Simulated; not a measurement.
**Magnetic state of hypothetical ScMn2Pb2 from several starts**

A self-consistent run ends on one state, which hangs on the start. Several orders of hypothetical ScMn2Pb2 are therefore started and their energies compared.

Calculated with an electronic-structure code; PBEsol; plane-wave spin-polarised DFT, collinear, default PAW files, relaxation of atoms and cell.

Most raw output is cut from this account.

## 1. Set-up

It takes space group I4/mmm (No. 139, tetragonal). Conventional cell: a = 4.084 Å, b = 4.084 Å, c = 11.034 Å, α = 90.00°, β = 90.00°, γ = 90.00°. Sc has 8 Pb at 3.14 Å and 8 Mn at 3.43 Å nearest. Nearest to Mn lie 4 Pb at 2.54 Å and 4 Mn at 2.89 Å and 4 Sc at 3.43 Å. Nearest to Pb lie 1 Pb at 2.48 Å and 4 Mn at 2.54 Å and 4 Sc at 3.14 Å. invented: LuMn2Ge2 (I4/mmm) with Sc for Lu, Pb for Ge. Farther neighbours are not listed.

## 2. Coarse relaxation

Cell and atoms are relaxed together, until forces and stress fall under their thresholds.

File input.yaml:

```yaml
crystal:
  lattice:
    - [-2.041885, 2.041885, 5.516976]
    - [2.041885, -2.041885, 5.516976]
    - [2.041885, 2.041885, -5.516976]
  atoms:
    - { symbol: Sc, position: [0.0, 0.0, 0.0] }
    - { symbol: Mn, position: [0.75, 0.25, 0.5], spin: 3.5 }
    - { symbol: Mn, position: [0.25, 0.75, 0.5], spin: 3.5 }
    - { symbol: Pb, position: [0.61238208, 0.61238208, 0.0] }
    - { symbol: Pb, position: [0.38761792, 0.38761792, 0.0] }
magnetization:
  spin_polarized: true
kpoints:
  mp_grid: { grid: [10, 10, 10] }
hamiltonian:
  xc: pbesol
scf:
  occupations: { method: fermi_dirac, width: 0.05 }
  lower_state_search: "off"
relax:
  adjacent_minimum: "off"
  f_tol: 0.05
  max_steps: 40
  cell: { stress_tol: 0.5 }
```

Run with:

```console
$ dft run input.yaml --threads 2 --pin off --max-ram 5120MiB --backend cpu --events-out ev --progress --plain --runs-dir out
```

Run time: 3.8 min. Hardware: 2 threads of Arm Neoverse V2, shared host; peak memory 0.86 GiB.

Step by step:

| step | energy less that of the first step (eV) | largest force component (eV/Å) | pressure (GPa) | volume (Å³) |
| --- | --- | --- | --- | --- |
| 1 | 0.0000 | 3.2948 | 12.73 | 92.01 |
| 2 | -0.7053 | 0.9621 | 4.69 | 97.90 |
| 3 | -0.9523 | 0.4110 | 2.06 | 99.26 |
| 4 | -1.0772 | 0.1479 | 0.71 | 99.37 |
| 5 | -1.0788 | 0.4738 | -0.41 | 100.47 |
| 6 | -1.0949 | 0.0279 | 0.01 | 99.66 |
| 7* | -1.1167 | 0.0209 | 0.41 | 99.66 |
| 8 | -1.1209 | 0.0081 | -0.01 | 100.14 |
| 9* | -1.1210 | 0.0082 | -0.01 | 100.14 |

Relaxation steps marked * repeat the geometry before them on a plane-wave basis chosen anew for their cell, so energy and pressure can jump there.

Forces are held to the 16 operations that the run works with; a distortion that breaks them can't arise in this run.

| cell as run | before | after | change |
| --- | --- | --- | --- |
| a (Å) | 6.227 | 7.097 | +14.0 % |
| b (Å) | 6.227 | 7.097 | +14.0 % |
| c (Å) | 6.227 | 7.097 | +14.0 % |
| α (°) | 141.72 | 147.98 | +4.4 % |
| β (°) | 141.72 | 147.98 | +4.4 % |
| γ (°) | 55.26 | 45.91 | -16.9 % |
| volume (Å³/atom) | 18.40 | 20.03 | +8.8 % |

Final coordinates:

```xyz
5
Lattice="-1.9573 1.9573 6.5350 1.9573 -1.9573 6.5350 1.9573 1.9573 -6.5350" Properties=species:S:1:pos:R:3 pbc="T T T"
Sc    0.0000    0.0000    0.0000
Mn    0.0000    1.9573    3.2675
Mn    1.9573    0.0000    3.2675
Pb    0.0000    0.0000    8.0107
Pb    0.0000    0.0000    5.0593
```

The relaxation ends with a largest force component of 0.0082 eV/Å and a pressure of -0.01 GPa.

## 3. Relaxing the structure

This relaxation starts from the cell in which the run before ended, with a plane-wave basis chosen for that cell.

input.yaml, the sections that differ from step 2:

```yaml
crystal:
  lattice:
    - [-1.95730113, 1.95730113, 6.53496984]
    - [1.95730113, -1.95730113, 6.53496984]
    - [1.95730113, 1.95730113, -6.53496984]
  atoms:
    - { symbol: Sc, position: [0.0, 0.0, 0.0] }
    - { symbol: Mn, position: [0.75, 0.25, 0.5], spin: 3.5 }
    - { symbol: Mn, position: [0.25, 0.75, 0.5], spin: 3.5 }
    - { symbol: Pb, position: [0.61290886, 0.61290886, 0.0] }
    - { symbol: Pb, position: [0.38709114, 0.38709114, 0.0] }
kpoints:
  mp_grid: { grid: [16, 16, 16] }
relax:
  adjacent_minimum: "off"
  f_tol: 0.01
  max_steps: 60
  cell: {}
# magnetization, hamiltonian, scf: as in step 2
```

The job ended after 8.1 min (2 threads; peak memory 2 GiB; 16 min of CPU time).

Step by step:

| step | energy less that of the first step (eV) | largest force component (eV/Å) | pressure (GPa) | volume (Å³) |
| --- | --- | --- | --- | --- |
| 1 | 0.0000 | 0.0138 | -0.05 | 100.14 |
| 2 | -0.0008 | 0.0737 | -0.02 | 100.12 |
| 3 | -0.0015 | 0.0282 | 0.26 | 99.71 |
| 4 | -0.0019 | 0.0118 | 0.11 | 99.90 |
| 5 | -0.0020 | 0.0004 | 0.00 | 100.03 |
| 6* | -0.0020 | 0.0004 | 0.00 | 100.03 |

Relaxation steps marked * repeat the geometry before them on a plane-wave basis chosen anew for their cell, so energy and pressure can jump there.

The run keeps the 16 symmetry operations that it works with, so distortions that break them were not tested.

| conventional cell, symmetrised | before | after | change |
| --- | --- | --- | --- |
| a (Å) | 3.915 | 3.888 | -0.7 % |
| b (Å) | 3.915 | 3.888 | -0.7 % |
| c (Å) | 13.070 | 13.236 | +1.3 % |
| volume (Å³/atom) | 20.03 | 20.01 | -0.1 % |

The relaxed structure:

```xyz
5
Lattice="-1.9438 1.9438 6.6182 1.9438 -1.9438 6.6182 1.9438 1.9438 -6.6182" Properties=species:S:1:pos:R:3 pbc="T T T"
Sc    0.0000    0.0000    0.0000
Mn    0.0000    1.9438    3.3091
Mn    1.9438    0.0000    3.3091
Pb    0.0000    0.0000    8.1094
Pb    0.0000    0.0000    5.1271
```

The relaxation ends with a largest force component of 3.7e-4 eV/Å and a pressure of 0.00 GPa.

## 4. Start 1: ferro ++

The density is converged from the given moments; the state reached depends on that start.

All moments start parallel, the simplest order.

input.yaml, the sections that differ from step 3:

```yaml
crystal:
  lattice:
    - [-1.94383012, 1.94383012, 6.61822536]
    - [1.94383012, -1.94383012, 6.61822536]
    - [1.94383012, 1.94383012, -6.61822536]
  atoms:
    - { symbol: Sc, position: [0.0, 0.0, 0.0] }
    - { symbol: Mn, position: [0.75, 0.25, 0.5], spin: 3.5 }
    - { symbol: Mn, position: [0.25, 0.75, 0.5], spin: 3.5 }
    - { symbol: Pb, position: [0.6126549, 0.6126549, 0.0] }
    - { symbol: Pb, position: [0.3873451, 0.3873451, 0.0] }
checkpoint:
  write: ground.run
  compress: false
  write_wavefunctions: false
  write_every: 100000
# magnetization, kpoints, hamiltonian, scf: as in step 3
# relax: removed
```

The job ended after 2.3 min (2 threads; peak memory 1.9 GiB; 4.5 min of CPU time).

Site moment by atom:

| atom | site moment (μB) |
| --- | --- |
| Sc1 | -0.26 |
| Mn2 | 2.69 |
| Mn3 | 2.69 |
| Pb4 | -0.04 |
| Pb5 | -0.04 |

The run ends ferromagnetic, with moments up to 2.69 μB.

## 5. Start 2: antiferro +−

Opposed moments come next; the k mesh has the same density, so that energies compare.

Edit input.yaml of step 4 so:

```diff
@@ -8,3 +8,3 @@
     - { symbol: Mn, position: [0.75, 0.25, 0.5], spin: 3.5 }
-    - { symbol: Mn, position: [0.25, 0.75, 0.5], spin: 3.5 }
+    - { symbol: Mn, position: [0.25, 0.75, 0.5], spin: -3.5 }
     - { symbol: Pb, position: [0.6126549, 0.6126549, 0.0] }
```

Elapsed: 3.5 min, on 2 threads; peak memory 2.1 GiB; 7 min of CPU time.

Site moment by atom:

| atom | site moment (μB) |
| --- | --- |
| Sc1 | 0.00 |
| Mn2 | 3.12 |
| Mn3 | -3.12 |
| Pb4 | 0.00 |
| Pb5 | 0.00 |

The run ends antiferromagnetic, with moments up to 3.12 μB, 25.9 meV an atom above the first run in free energy.

## 6. Start 3: antiferro q=(0,1/2,0) +−+−

Wavevectors q are in fractions of the reciprocal vectors of the first cell as typed.

This order needs a doubled cell of 10 atoms.

input.yaml, the sections that differ from step 5:

```yaml
crystal:
  lattice:
    - [-1.94383012, 1.94383012, 6.61822536]
    - [3.88766024, -3.88766024, 13.23645072]
    - [1.94383012, 1.94383012, -6.61822536]
  atoms:
    - { symbol: Sc, position: [0.0, 0.0, 0.0] }
    - { symbol: Sc, position: [0.0, 0.5, 0.0] }
    - { symbol: Mn, position: [0.75, 0.125, 0.5], spin: 3.5 }
    - { symbol: Mn, position: [0.75, 0.625, 0.5], spin: -3.5 }
    - { symbol: Mn, position: [0.25, 0.375, 0.5], spin: 3.5 }
    - { symbol: Mn, position: [0.25, 0.875, 0.5], spin: -3.5 }
    - { symbol: Pb, position: [0.6126549, 0.30632745, 0.0] }
    - { symbol: Pb, position: [0.6126549, 0.80632745, 0.0] }
    - { symbol: Pb, position: [0.3873451, 0.19367255, 0.0] }
    - { symbol: Pb, position: [0.3873451, 0.69367255, 0.0] }
kpoints:
  mp_grid: { grid: [16, 8, 16] }
# magnetization, hamiltonian, scf, checkpoint: as in step 5
```

Elapsed: 2 s, on 2 threads; peak memory 0.32 GiB.

The run ended with an error.

## 7. Run 4 (antiferro q=(0,0,1/2) +−+−)

The cell is doubled to 10 atoms to hold this order.

input.yaml, the sections that differ from step 6:

```yaml
crystal:
  lattice:
    - [-1.94383012, 1.94383012, 6.61822536]
    - [1.94383012, -1.94383012, 6.61822536]
    - [3.88766024, 3.88766024, -13.23645072]
  atoms:
    - { symbol: Sc, position: [0.0, 0.0, 0.0] }
    - { symbol: Sc, position: [0.0, 0.0, 0.5] }
    - { symbol: Mn, position: [0.75, 0.25, 0.25], spin: 3.5 }
    - { symbol: Mn, position: [0.75, 0.25, 0.75], spin: -3.5 }
    - { symbol: Mn, position: [0.25, 0.75, 0.25], spin: 3.5 }
    - { symbol: Mn, position: [0.25, 0.75, 0.75], spin: -3.5 }
    - { symbol: Pb, position: [0.6126549, 0.6126549, 0.0] }
    - { symbol: Pb, position: [0.6126549, 0.6126549, 0.5] }
    - { symbol: Pb, position: [0.3873451, 0.3873451, 0.0] }
    - { symbol: Pb, position: [0.3873451, 0.3873451, 0.5] }
kpoints:
  mp_grid: { grid: [16, 16, 8] }
# magnetization, hamiltonian, scf, checkpoint: as in step 6
```

Run time: 3.8 min. Hardware: 2 threads; peak memory 4.5 GiB.

Residual by cycle:

cycle, log10 residual and a bar from the least value:
```
        1        2.2 ##############################
        2        1.7 ############################
        3        0.9 #########################
        4        0.4 ########################
        5        0.7 #########################
        6       -1.0 ###################
        8       -2.4 ##############
        9       -2.7 #############
       10       -3.0 ############
       11       -3.7 #########
       12       -5.0 #####
       13       -6.3
```

The run was cut off at its time limit.

After 13 cycles the residual stands at 4.5e-7.

## 8. The states side by side

Lowest of the starts tried; no proof of the ground state. Ranking, by row:

| typed order | final state | order kept | energy over the lowest (meV an atom) | energy (meV a magnetic atom) | largest moment (μB) | net moment (μB a cell) | atoms |
| --- | --- | --- | --- | --- | --- | --- | --- |
| ferro ++ | ferromagnetic | yes | 0 | 0 | 2.693 | 4.913 | 5 |
| antiferro +- | antiferromagnetic | yes | 25.93 | 64.82 | 3.122 | 0 | 5 |

## 9. Results

```
lowest state found                : ferromagnetic (typed ferro ++)
largest site moment in that state : 2.69 μB
net moment a cell in that state   : 4.91 μB
next state                        : antiferromagnetic, 64.8 meV a magnetic atom higher
```

What this shows: Of the runs that finished, the ferromagnetic state from the start «ferro ++» lies lowest, with moments up to 2.69 μB, 65 meV a magnetic atom below the next, an antiferromagnetic state. Not in the ranking, since the run did not finish: «antiferro q=(0,1/2,0) +−+−» and «antiferro q=(0,0,1/2) +−+−». Over both relaxations the volume changed by +8.7 %. The shortest Mn–Mn distance went from 2.89 to 2.75 Å.

To bear in mind: Only free energies at a smearing of 0.05 eV are compared; with states at the Fermi level the differences shift at zero width. Only the starts of this study were tried, which is no proof of the ground state: further patterns and wavevectors are not in the ranking. The program's own search for lower states was off in the run that this rests on. The compound is invented; its stability against other structures was not tested.

[Logs and program files are shortened in this print: banners, set-up blocks, solver, clock and traceback lines can be left out without a mark of their own.]

[Logs are printed without paths, hosts, clocks, repeated set-up lines and the standing remarks that a program may print on its own settings, such as how far it seeks lower states.]

[Hosts, paths, dates, database ids (printed as entryN), source tags and the programs' standing remarks are cut or masked in the printed files.]

[Where a cell is said to come from a database of computed structures, the database is the Materials Project.]
